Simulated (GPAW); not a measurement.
Consider Li on a Na site in NaTiO2.

```xyz
28
Lattice="-1.5066 4.3492 -5.3990 -3.0132 -3.4793 -5.3990 -4.5198 0.8698 5.3990" Properties=species:S:1:pos:R:3 pbc="T T T"
Ti   -4.5198    0.8698   -2.6995
Ti   -7.5408    0.8708   -2.7075
Ti   -6.0295    3.4866   -2.6915
Ti   -6.0312   -1.7460   -2.6915
Ti   -3.0084    3.4856   -2.7075
Ti   -3.0100   -1.7469   -2.7075
Ti   -1.4988    0.8688   -2.6915
Li    0.0000    0.0000    0.0000
Na   -3.0040    0.0001    0.0000
Na   -4.5151   -0.8778   -5.3990
Na   -3.0087    1.7477   -5.3990
Na   -6.0309   -0.0080    0.0000
Na   -4.5245    2.6174    0.0000
Na   -6.0356    1.7396   -5.3990
O    -4.5197    0.8698   -6.9834
O    -4.5423    4.3616   -1.5617
O    -4.5179   -0.8683   -1.5872
O    -3.0154    1.7405   -1.5872
O    -1.4845   -0.8565   -1.5618
O    -7.5325   -0.8956   -1.5617
O    -6.0260    1.7372   -1.5872
O    -4.5198    0.8698    1.5843
O    -3.0135    0.0024   -3.8118
O    -1.5070    2.6352   -3.8373
O    -7.5550    2.5962   -3.8373
O    -6.0241   -0.0008   -3.8118
O    -4.5217    2.6079   -3.8118
O    -4.4972   -2.6219   -3.8373
```

Absorber: atom 8, with 6 O at 2.32 Å (distorted octahedral; the defect atom itself). Method: GPAW, LDA, excited-electron core hole (neutral cell), 28-atom cell with 7.1 Å between holes, 4×4×4 k points, dipole transitions, Gaussian full width 0.9 eV up to 4 eV, rising linearly to 3.5 eV at 25 eV.

What does the Li K edge look like?

Main maxima up to 24 eV above the zero (height): 1.9 eV (4.58), 4.0 eV (2.91), 9.9 eV (1.16) and 20.6 eV (0.76). A K edge sees empty p states on the absorber. The total-energy difference is 59.29 eV. One term is added: -3.34 eV, since the hole is spin-paired here and a spin-polarised one costs that much less in the free atom (computed apart). The photon energy is then 55.95 eV. The tabulated edge of the element is 54.7 eV. The functional leaves an error in such absolute values: in the free atom LDA prices this hole 1.0 eV below PBE (computed apart), and PBE is itself good to a few eV.

The Li K spectrum (energy from the lowest empty level; intensity scaled to a mean of 1 over the first 20 eV):

| E (eV) | isotropic | ε ∥ x | ε ∥ z |
| --- | --- | --- | --- |
| -2.0 | 0.00 | 0.00 | 0.00 |
| -1.5 | 0.00 | 0.00 | 0.00 |
| -1.0 | 0.00 | 0.00 | 0.00 |
| -0.5 | 0.02 | 0.03 | 0.01 |
| 0.0 | 0.18 | 0.25 | 0.03 |
| 0.5 | 0.58 | 0.83 | 0.07 |
| 1.0 | 1.35 | 1.95 | 0.16 |
| 1.5 | 3.25 | 4.44 | 0.86 |
| 2.0 | 4.57 | 5.14 | 3.44 |
| 2.5 | 2.87 | 2.42 | 3.76 |
| 3.0 | 1.54 | 1.56 | 1.50 |
| 3.5 | 2.22 | 2.29 | 2.10 |
| 4.0 | 2.91 | 1.78 | 5.17 |
| 4.5 | 2.08 | 0.73 | 4.78 |
| 5.0 | 0.88 | 0.34 | 1.97 |
| 5.5 | 0.59 | 0.33 | 1.11 |
| 6.0 | 0.79 | 0.54 | 1.30 |
| 6.5 | 0.86 | 0.78 | 1.01 |
| 7.0 | 0.81 | 0.78 | 0.86 |
| 7.5 | 0.81 | 0.70 | 1.04 |
| 8.0 | 0.85 | 0.72 | 1.12 |
| 8.5 | 0.86 | 0.80 | 0.97 |
| 9.0 | 0.94 | 1.03 | 0.76 |
| 9.5 | 1.11 | 1.37 | 0.59 |
| 10.0 | 1.15 | 1.51 | 0.43 |
| 10.5 | 1.02 | 1.36 | 0.33 |
| 11.0 | 0.84 | 1.11 | 0.31 |
| 11.5 | 0.71 | 0.90 | 0.34 |
| 12.0 | 0.61 | 0.73 | 0.36 |
| 12.5 | 0.49 | 0.56 | 0.36 |
| 13.0 | 0.38 | 0.41 | 0.31 |
| 13.5 | 0.29 | 0.31 | 0.25 |
| 14.0 | 0.23 | 0.25 | 0.19 |
| 14.5 | 0.20 | 0.22 | 0.16 |
| 15.0 | 0.19 | 0.22 | 0.14 |
| 15.5 | 0.20 | 0.24 | 0.13 |
| 16.0 | 0.23 | 0.27 | 0.14 |
| 16.5 | 0.26 | 0.32 | 0.15 |
| 17.0 | 0.30 | 0.36 | 0.17 |
| 17.5 | 0.34 | 0.41 | 0.20 |
| 18.0 | 0.41 | 0.49 | 0.25 |
| 18.5 | 0.49 | 0.58 | 0.30 |
| 19.0 | 0.58 | 0.68 | 0.37 |
| 19.5 | 0.67 | 0.78 | 0.45 |
| 20.0 | 0.73 | 0.83 | 0.54 |
| 20.5 | 0.76 | 0.83 | 0.62 |
| 21.0 | 0.75 | 0.78 | 0.69 |
| 21.5 | 0.70 | 0.68 | 0.74 |
| 22.0 | 0.63 | 0.56 | 0.77 |
| 22.5 | 0.56 | 0.45 | 0.78 |
| 23.0 | 0.50 | 0.36 | 0.77 |
| 23.5 | 0.45 | 0.30 | 0.76 |
| 24.0 | 0.42 | 0.26 | 0.74 |
| 24.5 | 0.40 | 0.24 | 0.71 |
| 25.0 | 0.38 | 0.24 | 0.68 |
| 25.5 | 0.38 | 0.25 | 0.63 |
| 26.0 | 0.37 | 0.26 | 0.59 |
| 26.5 | 0.37 | 0.28 | 0.54 |
| 27.0 | 0.37 | 0.30 | 0.50 |
| 27.5 | 0.37 | 0.32 | 0.46 |

The cell shows no gap over 0.35 eV; the host's own band filling, the defect's levels or the functional may be the cause. In so small a cell the defects form an ordered array, and no site is far from one. The mesh is coarse (0.25 Å⁻¹ between points), so small maxima may be mesh ripples.

What the underlying runs cost (GPAW, LDA, Na6LiTi7O14, 28 atoms, cutoff 450 eV), all on 4 MPI ranks of Arm Neoverse V1, shared host:

| run | k-mesh | spectrum's k-mesh | empty bands | core hole | wall time |
| --- | --- | --- | --- | --- | --- |
| SCF | 4×4×4 | – | – | – | 7.8 min |
| core-level spectrum | 3×3×3 | 4×4×4 | 175 | XCH | 12 min |

[Banner, clock and machine lines of the logs are left out without a mark of their own.]

[Logs are printed without paths, hosts, clocks, repeated set-up lines and the standing remarks that a program may print on its own settings, such as how far it seeks lower states.]

[Hosts, paths, dates, database ids (printed as entryN), source tags and the programs' standing remarks are cut or masked in the printed files.]

[Lists of maxima count a maximum above −3 eV only where it reaches 4 % of the highest in the window and stands out from its surroundings by 2 % of it (1.5 % where it reaches 55 %); shoulders and weaker maxima are passed over, and of the rest the first, up to two pre-edge ones and the few strongest are named.]
